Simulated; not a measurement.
**H_i (6-fold void) in MgH2 (Pbcn), charge −1**

Aim: the structure, spin and electronic states of H_i (6-fold void) in MgH2 (Pbcn) with charge −1. The model is a cell of 24 host atoms with 1 H put in.

Main program and level: unnamed code; plane-wave PAW DFT, PBEsol; relaxation and single points of a defect supercell at fixed charge in a uniform background.

**1. Starting point**

The cell holds 25 atoms: 8 Mg and 17 H. Its edges and angles: a = 7.283 Å, b = 6.632 Å, c = 7.009 Å, α = 64.5°, β = 55.3°, γ = 60.3°. It derives from MgH2 (space group Pbcn). Nearest the centre at fractional (0.812, 0.938, 0.062): H25 at 0.00 Å, H24 at 1.93 Å, H17 at 1.93 Å, H11 at 1.96 Å, H14 at 1.96 Å, H10 at 2.02 Å, H16 at 2.02 Å, Mg1 at 2.25 Å. The cell carries charge −1.

Known beforehand: the electronic dielectric constant, (4.22, 4.33, 4.33), and the static one, (11.82, 11.39, 11.84), computed on the host (DFPT, PBEsol).

The cell's shortest repeat is 6.6 Å.

**2. Relaxing the atoms, PBEsol**

Each atom starts 0.03 Å or so off its site in a random direction: a symmetric start keeps its symmetry, and would miss off-centre moves and Jahn–Teller distortions. Forces are taken on a 2×2×2 shifted mesh. The cell holds 1 electron more than the neutral one, with a uniform background that keeps it neutral on the whole.

The input, qm1.relax/input.yaml:

```yaml
crystal:
  lattice:
    - [0.0, 5.39320661, 4.89433748]
    - [4.47589773, 0.0, 4.89433748]
    - [4.47589773, 5.39320661, 0.0]
  atoms:
    - { symbol: Mg, position: [0.04022952, 0.70977048, 0.79022952] }
    - { symbol: Mg, position: [0.54022952, 0.20977048, 0.29022952] }
    - { symbol: Mg, position: [0.45977048, 0.79022952, 0.20977048] }
    - { symbol: Mg, position: [0.95977048, 0.29022952, 0.70977048] }
    - { symbol: Mg, position: [0.45977048, 0.79022952, 0.70977048] }
    - { symbol: Mg, position: [0.95977048, 0.29022952, 0.20977048] }
    - { symbol: Mg, position: [0.04022952, 0.70977048, 0.29022952] }
    - { symbol: Mg, position: [0.54022952, 0.20977048, 0.79022952] }
    - { symbol: H, position: [0.29252163, 0.1285889, 0.60142064] }
    - { symbol: H, position: [0.79252163, 0.6285889, 0.10142064] }
    - { symbol: H, position: [0.47746883, 0.10142064, 0.1285889] }
    - { symbol: H, position: [0.97746883, 0.60142064, 0.6285889] }
    - { symbol: H, position: [0.3785889, 0.54252163, 0.22746883] }
    - { symbol: H, position: [0.8785889, 0.04252163, 0.72746883] }
    - { symbol: H, position: [0.35142064, 0.72746883, 0.54252163] }
    - { symbol: H, position: [0.85142064, 0.22746883, 0.04252163] }
    - { symbol: H, position: [0.14857936, 0.77253117, 0.95747837] }
    - { symbol: H, position: [0.64857936, 0.27253117, 0.45747837] }
    - { symbol: H, position: [0.1214111, 0.95747837, 0.27253117] }
    - { symbol: H, position: [0.6214111, 0.45747837, 0.77253117] }
    - { symbol: H, position: [0.02253117, 0.39857936, 0.3714111] }
    - { symbol: H, position: [0.52253117, 0.89857936, 0.8714111] }
    - { symbol: H, position: [0.20747837, 0.3714111, 0.89857936] }
    - { symbol: H, position: [0.70747837, 0.8714111, 0.39857936] }
  supercell: [1, 1, 1]
  defects:
    - { interstitial: { symbol: H, position: [0.81216, 0.93784, 0.06216] } }
total_charge: -1
basis:
  ecutwfc: 420
  xc_grid: 2
hamiltonian:
  xc: pbesol
  pseudopotentials: { kind: paw, paw: { folder: soft_1 }, xc_functional: pbe }
kpoints:
  mp_grid: { grid: [2, 2, 2], shift: [0.5, 0.5, 0.5] }
scf:
  occupations: { method: fixed }
  max_iter: 100
output:
  forces: true
  charged_corrections:
    epsilon: [4.22, 4.33, 4.33]
    static_epsilon: [11.82, 11.39, 11.84]
relax:
  f_tol: 0.01
  max_steps: 80
  random_displacement: { amplitude: 0.03, seed: 8662 }
checkpoint:
  write: "../qm1.relax.run"
  compress: false
  write_wavefunctions: true
  write_every: 100000
```

Run with:

```sh
$ dft run input.yaml --threads 4 --pin off --max-ram 15073MiB --backend cpu --events-out ev --progress --plain --runs-dir out
```

Numbers of over 12 decimals in the logs are rounded to 6 here.

What it wrote:

```text
[... repeated set-up lines and file paths are left out, and long positions are rounded to six places ...]
Engine: dft, aarch64-unknown-linux-gnu
Pseudopotentials: kind: paw
Pseudopotential: Mg, paw, valence charge 10, recommended cutoff 420 eV (normal), soft_1/Mg.paw
Pseudopotential: H, paw, valence charge 1, recommended cutoff 420 eV (normal), soft_1/H.paw
Functional definition: PBEsol
  exchange = pbesol_x
  correlation = pbesol_c
Crystal: 25 atoms, lattice volume = 236.293 Å³
Basis set: ecut = 420 eV, 4601 PW (Γ), exchange–correlation on 100×90×96 points (8 copies of the dense FFT grid, shifted against one another)
Bands: 74, of which v1, the nominal top of the filled ones, is band 49 counted from 1 (48 counted from 0)
Symmetry: 1 space group operations
k-points: 4 of 8 (time reversal used)
Non-local potential: Mg, projectors of the file, l = 0: 3, l = 1: 2, l = 2: 1
Non-local potential: H, projectors of the file, l = 0: 2, l = 1: 1
PAW form: soft (Blöchl's): semilocal exchange-correlation on the pseudo side does not see the compensation charge
PAW frozen core: Mg, regenerated for the run's functional, and the local potential with it (the file was generated under x = pbe(κ = 0.804, μ = 0.219515), c = pbe(β = 0.066725))
PAW one-centre angular grid: Mg, 110 points (default); XC on 64 Gauss nodes
PAW one-centre angular grid: H, 110 points (default); XC on 64 Gauss nodes
Initial density: superposition of atomic densities (chi_scale 0.1, normalization cell, long waves kept (reshape's long-wave potential 0.03 eV rms))
Initial wavefunctions: pseudopotential atomic-orbital guess
Functional: x = pbesol(κ = 0.804, μ = 0.123457), c = pbesol(β = 0.046)
SCF iter   1: F=—  HF=-15566.112409 eV  |F-HF|=—  |Δ(HF+E_count)|=         —  Δρ=8.48e-2  dr2=1.57e1  ethr=3.10e-3  ⟨swp⟩=4.5  Hψ=1032  notcnv=0  defer=83
preconditioner: auto → Resta (q_TF=auto, 2.356 Å⁻¹)  ε∞=2.7  [insulator: Δε(μ)=2.467 eV  Ē_g=10.900 eV  n_scr=60 (ndim 8)  ℏωp=14.1 eV  f_vac=0.000  ε∞_Penn≈2.7]
SCF iter   2: F=—  HF=-15561.180534 eV  |F-HF|=—  |Δ(HF+E_count)|=    4.93e0  Δρ=3.75e-2  dr2=3.47e0  ethr=3.10e-3  ⟨swp⟩=3.0  Hψ=519  notcnv=0  defer=73
SCF iter   3: F=—  HF=-15559.834731 eV  |F-HF|=—  |Δ(HF+E_count)|=    1.35e0  Δρ=5.04e-3  dr2=4.69e-2  ethr=3.10e-3  ⟨swp⟩=2.0  Hψ=313  notcnv=0  defer=78
SCF iter   4: F=—  HF=-15559.839414 eV  |F-HF|=—  |Δ(HF+E_count)|=   4.68e-3  Δρ=1.48e-3  dr2=2.60e-3  ethr=4.79e-5  ⟨swp⟩=2.5  Hψ=397  notcnv=0  defer=92
SCF iter   5: F=—  HF=-15559.839620 eV  |F-HF|=—  |Δ(HF+E_count)|=   2.06e-4  Δρ=2.84e-4  dr2=1.44e-4  ethr=2.66e-6  ⟨swp⟩=2.0  Hψ=478  notcnv=0  defer=92
SCF iter   6: F=—  HF=-15559.839583 eV  |F-HF|=—  |Δ(HF+E_count)|=   3.73e-5  Δρ=4.49e-5  dr2=3.74e-6  ethr=1.47e-7  ⟨swp⟩=2.2  Hψ=334  notcnv=0  defer=83
SCF iter   7: F=-15559.839585 eV  HF=-15559.839585 eV  |F-HF|=1.24e-7  |Δ(HF+E_count)|=   2.54e-6  Δρ=8.79e-6  dr2=2.54e-7  ethr=2.55e-9  ⟨swp⟩=4.5  Hψ=774  notcnv=0
SCF 1 converged in 7 iterations: F = -15559.839585 eV  dr2 = 2.54e-7
  greatest PAW one-centre occupation: 1.000 electrons in one spin orbital (limit 2), on the Mg atom at site 7 (counted from 0), in its partial waves of l = 0
relax step   1: F+E_penalty+E_count = -15559.83958508 eV  Δ(F+E_penalty+E_count) = +0.000e0 eV  max|allowed force component| = 8.466e-1 eV/Å  Δτ_max = 0.0000 Å  (7 SCF iters, dr2 threshold 2.50e-6 eV, accepted)
[... the SCF cycles and remarks between the steps are left out from here to the last step ...]
relax step   2: F+E_penalty+E_count = -15560.49669473 eV  Δ(F+E_penalty+E_count) = -6.571e-1 eV  max|allowed force component| = 3.907e-1 eV/Å  Δτ_max = 0.1961 Å  (5 SCF iters, dr2 threshold 4.48e-5 eV, accepted)
relax step   3: F+E_penalty+E_count = -15560.70219561 eV  Δ(F+E_penalty+E_count) = -2.055e-1 eV  max|allowed force component| = 3.011e-1 eV/Å  Δτ_max = 0.1906 Å  (5 SCF iters, dr2 threshold 9.54e-6 eV, accepted)
relax step   4: F+E_penalty+E_count = -15560.79144997 eV  Δ(F+E_penalty+E_count) = -8.925e-2 eV  max|allowed force component| = 1.197e-1 eV/Å  Δτ_max = 0.2000 Å  (5 SCF iters, dr2 threshold 1.93e-5 eV, accepted)
relax step   5: F+E_penalty+E_count = -15560.85708297 eV  Δ(F+E_penalty+E_count) = -6.563e-2 eV  max|allowed force component| = 1.773e-1 eV/Å  Δτ_max = 0.1954 Å  (5 SCF iters, dr2 threshold 2.27e-6 eV, accepted)
relax step   6: F+E_penalty+E_count = -15560.93178943 eV  Δ(F+E_penalty+E_count) = -7.471e-2 eV  max|allowed force component| = 1.784e-1 eV/Å  Δτ_max = 0.2000 Å  (5 SCF iters, dr2 threshold 4.97e-6 eV, accepted)
relax step   7: F+E_penalty+E_count = -15561.00674779 eV  Δ(F+E_penalty+E_count) = -7.496e-2 eV  max|allowed force component| = 1.310e-1 eV/Å  Δτ_max = 0.1927 Å  (5 SCF iters, dr2 threshold 3.18e-5 eV, accepted)
relax step   8: F+E_penalty+E_count = -15561.02985674 eV  Δ(F+E_penalty+E_count) = -2.311e-2 eV  max|allowed force component| = 5.674e-2 eV/Å  Δτ_max = 0.1273 Å  (5 SCF iters, dr2 threshold 9.25e-6 eV, accepted)
relax step   9: F+E_penalty+E_count = -15561.03237650 eV  Δ(F+E_penalty+E_count) = -2.520e-3 eV  max|allowed force component| = 1.038e-2 eV/Å  Δτ_max = 0.0291 Å  (5 SCF iters, dr2 threshold 6.04e-7 eV, accepted)
SCF iter   1: F=—  HF=-15561.032894 eV  |F-HF|=—  |Δ(HF+E_count)|=         —  Δρ=8.07e-4  dr2=9.48e-4  ethr=9.87e-6  ⟨swp⟩=5.0  Hψ=528  notcnv=0  defer=92
SCF iter   2: F=—  HF=-15561.032732 eV  |F-HF|=—  |Δ(HF+E_count)|=   1.62e-4  Δρ=4.28e-4  dr2=2.89e-4  ethr=9.68e-7  ⟨swp⟩=1.0  Hψ=328  notcnv=0  defer=92
SCF iter   3: F=—  HF=-15561.032663 eV  |F-HF|=—  |Δ(HF+E_count)|=   6.90e-5  Δρ=2.89e-5  dr2=9.63e-7  ethr=2.95e-7  ⟨swp⟩=2.0  Hψ=334  notcnv=0  defer=92
SCF iter   4: F=—  HF=-15561.032594 eV  |F-HF|=—  |Δ(HF+E_count)|=   6.88e-5  Δρ=3.86e-6  dr2=3.70e-8  ethr=1.02e-10  ⟨swp⟩=4.0  Hψ=900  notcnv=0
SCF iter   5: F=-15561.032594 eV  HF=-15561.032594 eV  |F-HF|=5.46e-11  |Δ(HF+E_count)|=   4.93e-9  Δρ=8.25e-7  dr2=1.43e-9  ethr=3.78e-11  ⟨swp⟩=2.0  Hψ=730  notcnv=0
SCF 10 converged in 5 iterations: F = -15561.032594 eV  dr2 = 1.43e-9
relax step  10: F+E_penalty+E_count = -15561.03259412 eV  Δ(F+E_penalty+E_count) = -2.176e-4 eV  max|allowed force component| = 2.019e-3 eV/Å  Δτ_max = 0.0120 Å  (5 SCF iters, accepted)
NSCF: frozen V_eff on 4 k-points
the band table was solved once a step of the walk had ended and its energy, with any forces and stress, was formed, with the checks that follow a solve (1648 applications of the Hamiltonian). They found nothing against the state; [...]
SCF converged after 5 iterations
Free energy (F): -15561.032594 eV
Harris-Foulkes:  -15561.032594 eV  (|F-HF|=5.46e-11)
Internal energy: -15561.032594 eV  (E = F + TS)
E sigma→0 (E₀):  -15561.032594 eV
Fermi energy:    3.414719 eV
--- Per-component energies (eV) ---
  E_band       = -2968.183774
  E_kinetic    = 802.438126
  E_local      = -14306.664116  (includes V_loc(G=0)·N_el)
  E_nonlocal   = 1571.672248
  E_hartree    = 4897.848193
  E_xc         = -370.676745
  E_vxc        = -481.868188  (∫ρ·V_xc dr)
  E_paw        = -2327.450227  (= ΣΔE_a)
  E_vpaw       = -349.440591  (= ΣTr[D̂ρ^β])
  E_aug_tail   = -0.017913  (compensation charges beyond the density's cutoff)
  E_ewald      = -5828.653058
  E_core_change = 0.470899  (= ΣΔE_core)
  E_smearing   = -0.000000  (= −TS)
  E_closure    = 0.000000  (closes the sum)
  E_deformation_potential = -10.446143  (in the stress; not in F)
  Σ components = -15561.032594   (vs F -15561.032594, Δ=0.00e0)
--- Forces (eV/Å), atoms counted from 1 ---
  atom   1  Mg     0.00001413    -0.00124385     0.00026585
  atom   2  Mg     0.00068582     0.00030540    -0.00094862
  atom   3  Mg     0.00034663     0.00187410     0.00102740
  atom   4  Mg    -0.00149616    -0.00183014     0.00149969
  atom   5  Mg    -0.00052098    -0.00005831     0.00024641
  atom   6  Mg     0.00201901     0.00124684     0.00030329
  atom   7  Mg     0.00022921    -0.00005447    -0.00011644
  atom   8  Mg     0.00046622     0.00036679    -0.00020487
  atom   9  H      0.00031835     0.00015429    -0.00056403
  atom  10  H     -0.00050005    -0.00142823     0.00025827
  atom  11  H     -0.00135547    -0.00125316     0.00044252
  atom  12  H      0.00008948     0.00003636     0.00000727
  atom  13  H      0.00073498     0.00065742     0.00045635
  atom  14  H     -0.00036348    -0.00032631     0.00112504
  atom  15  H      0.00106037     0.00060430    -0.00036561
  atom  16  H     -0.00160418    -0.00089175    -0.00144931
  atom  17  H     -0.00040647     0.00000574     0.00068997
  atom  18  H     -0.00039904     0.00091260     0.00004327
  atom  19  H      0.00047107     0.00030678    -0.00013812
  atom  20  H     -0.00028389     0.00066004    -0.00093928
  atom  21  H     -0.00084001     0.00043776    -0.00014674
  atom  22  H      0.00056505     0.00055638    -0.00042923
  atom  23  H     -0.00122143     0.00010166     0.00052681
  atom  24  H      0.00076247     0.00000084     0.00015986
  atom  25  H      0.00123453    -0.00114608    -0.00176675
  max |Σ_I F_I| component: 1.70e-5 eV/Å
--- Charged-cell corrections in eV (Makov–Payne, q = -1.000 e, ε = [11.820, 11.390, 11.840]) ---
  F (periodic)     = -15561.032594  (uncorrected; the corrections below are reported, never added to it)
  E_corr1          = +0.287736  (monopole, q²α_M/2ε̄L, of the cell on which ε is isotropic)
  F Makov-Payne    = -15560.744858  (F + E_corr1; no measured alignment; for a localised charge, not one spread in a band: unchecked)
  no potential alignment in this run, which stands beside a crystal: run the host's input off dft write-host-input, and read the two finished runs by dft place-levels (neither reads a slab, a wire or a sheet, whose cell leaves a vacuum)
--- Band table (eV) ---
  k-point 0: bands = ["-71.3485", "-71.2722", "-71.2161", "-71.2004", [... 66 left out ...] "12.7347", "12.8518", "12.9860", "13.2618"]
  k-point 1: bands = ["-71.3485", "-71.2722", "-71.2161", "-71.2004", [... 66 left out ...] "12.7149", "12.8517", "13.4772", "13.7279"]
  [... further k-points left out ...]
--- Relaxed structure (10 steps of the walk, 10 accepted, 0 SCFs on fresh bases) ---
  F+E_penalty+E_count = -15561.03259412 eV   max|allowed force component| = 2.019e-3 eV/Å
  atoms:
    - { symbol: Mg, position: [0.012542, 0.731813, 0.813473] }
    - { symbol: Mg, position: [0.560568, 0.196349, 0.262064] }
    - { symbol: Mg, position: [0.469653, 0.797268, 0.215702] }
    - { symbol: Mg, position: [0.975586, 0.279288, 0.708941] }
    - { symbol: Mg, position: [0.462372, 0.788248, 0.709712] }
    - { symbol: Mg, position: [0.988216, 0.266560, 0.231591] }
    - { symbol: Mg, position: [0.048335, 0.706112, 0.295881] }
    - { symbol: Mg, position: [0.550746, 0.202909, 0.790616] }
    - { symbol: H, position: [0.309719, 0.130878, 0.606441] }
    - { symbol: H, position: [0.792537, 0.591723, 0.116491] }
    - { symbol: H, position: [0.341321, 0.135716, 0.224821] }
    - { symbol: H, position: [0.977150, 0.604308, 0.640611] }
    - { symbol: H, position: [0.390799, 0.533187, 0.229037] }
    - { symbol: H, position: [0.965478, 0.057315, 0.606733] }
    - { symbol: H, position: [0.358000, 0.709583, 0.553763] }
    - { symbol: H, position: [0.872765, 0.228376, 0.037799] }
    - { symbol: H, position: [0.150709, 0.774116, 0.960228] }
    - { symbol: H, position: [0.661000, 0.252871, 0.458451] }
    - { symbol: H, position: [0.140675, 0.939677, 0.245897] }
    - { symbol: H, position: [0.624419, 0.446706, 0.789323] }
    - { symbol: H, position: [-0.015079, 0.435932, 0.391608] }
    - { symbol: H, position: [0.531009, 0.892515, 0.874432] }
    - { symbol: H, position: [0.215408, 0.376772, 0.902455] }
    - { symbol: H, position: [0.710151, 0.865438, 0.398893] }
    - { symbol: H, position: [0.723678, 1.001691, -0.007665] }
```

The job ended after 11 s (4 threads of Arm Neoverse V2, shared host; peak memory 0.64 GiB; 43 s of CPU time).

The steps of the relaxation:

| step | energy less that of the first step (eV) | largest force component (eV/Å) |
| --- | --- | --- |
| 1 | 0.0000 | 0.8466 |
| 2 | -0.6571 | 0.3907 |
| 3 | -0.8626 | 0.3011 |
| 4 | -0.9519 | 0.1197 |
| 5 | -1.0175 | 0.1773 |
| 6 | -1.0922 | 0.1784 |
| 7 | -1.1672 | 0.1310 |
| 8 | -1.1903 | 0.0567 |
| 9 | -1.1928 | 0.0104 |
| 10 | -1.1930 | 0.0020 |

The atoms that moved most (Å, from the sites as typed, ahead of the random displacement, the mean shift of all atoms taken out):

| atom | dx | dy | dz | length |
| --- | --- | --- | --- | --- |
| H25 | -0.027 | -0.854 | -0.123 | 0.863 |
| H11 | 0.584 | -0.215 | -0.501 | 0.799 |
| H14 | -0.475 | -0.183 | 0.495 | 0.710 |
| H21 | 0.257 | -0.094 | -0.004 | 0.274 |
| Mg6 | -0.009 | 0.271 | 0.021 | 0.272 |
| H10 | -0.098 | 0.081 | -0.183 | 0.223 |
| Mg1 | 0.202 | -0.024 | -0.030 | 0.206 |
| H19 | -0.199 | -0.040 | 0.005 | 0.203 |

Final coordinates:

```xyz
25
Lattice="0.0000 5.3932 4.8943 4.4759 0.0000 4.8943 4.4759 5.3932 0.0000" Properties=species:S:1:pos:R:3 pbc="T T T"
Mg    6.9165    4.4549    3.6431
Mg    2.0518    4.4366    3.7046
Mg    4.5340    3.6963    6.2007
Mg    4.4232    9.0850    6.1418
Mg    6.7047    6.3213    6.1210
Mg    2.2297    6.5787    6.1413
Mg    4.4848    1.8564    3.6925
Mg    4.4469    7.2342    3.6886
H     3.3002    4.9410    2.1564
H     3.1699    4.9026    6.7750
H     1.6137    3.0533    2.3348
H     5.5721    8.7249    7.7402
H     3.4116    3.3429    4.5223
H     2.9722    8.4793    5.0059
H     5.6546    4.9173    5.2251
H     1.1914    4.9109    5.3894
H     7.7627    5.9915    4.5264
H     3.1838    6.0374    4.4728
H     5.3065    2.0849    5.2876
H     5.5323    7.6246    5.2424
H     3.7040    2.0307    2.0598
H     7.9087    7.5798    6.9672
H     5.7257    6.0289    2.8983
H     5.6590    5.9813    7.7115
H     4.4492    3.8616    8.4445
```

The largest force component ends at 0.0020 eV/Å, within the tolerance of 0.01 eV/Å. The energy fell by 1.19 eV, counted from the randomly displaced start.

Neighbours of H25 at the end:

| atom | distance (Å) |
| --- | --- |
| Mg8 | 2.025 |
| Mg1 | 2.096 |
| Mg2 | 2.162 |
| H11 | 2.196 |
| H14 | 2.214 |
| Mg3 | 2.251 |
| H10 | 2.347 |
| H16 | 2.443 |
| H22 | 2.454 |

(Part 1 of 2 ends here.)

[Logs are printed without paths, hosts, clocks, repeated set-up lines and the standing remarks that a program may print on its own settings, such as how far it seeks lower states.]

[Hosts, paths, dates, database ids (printed as entryN), source tags and the programs' standing remarks are cut or masked in the printed files.]

[A defect's name tells the site on which it was built; relaxed atoms can leave that site.]

[For some hosts the program warned that the k-mesh of the response run may be too coarse for force constants and the static dielectric constant; such warnings are not shown here.]
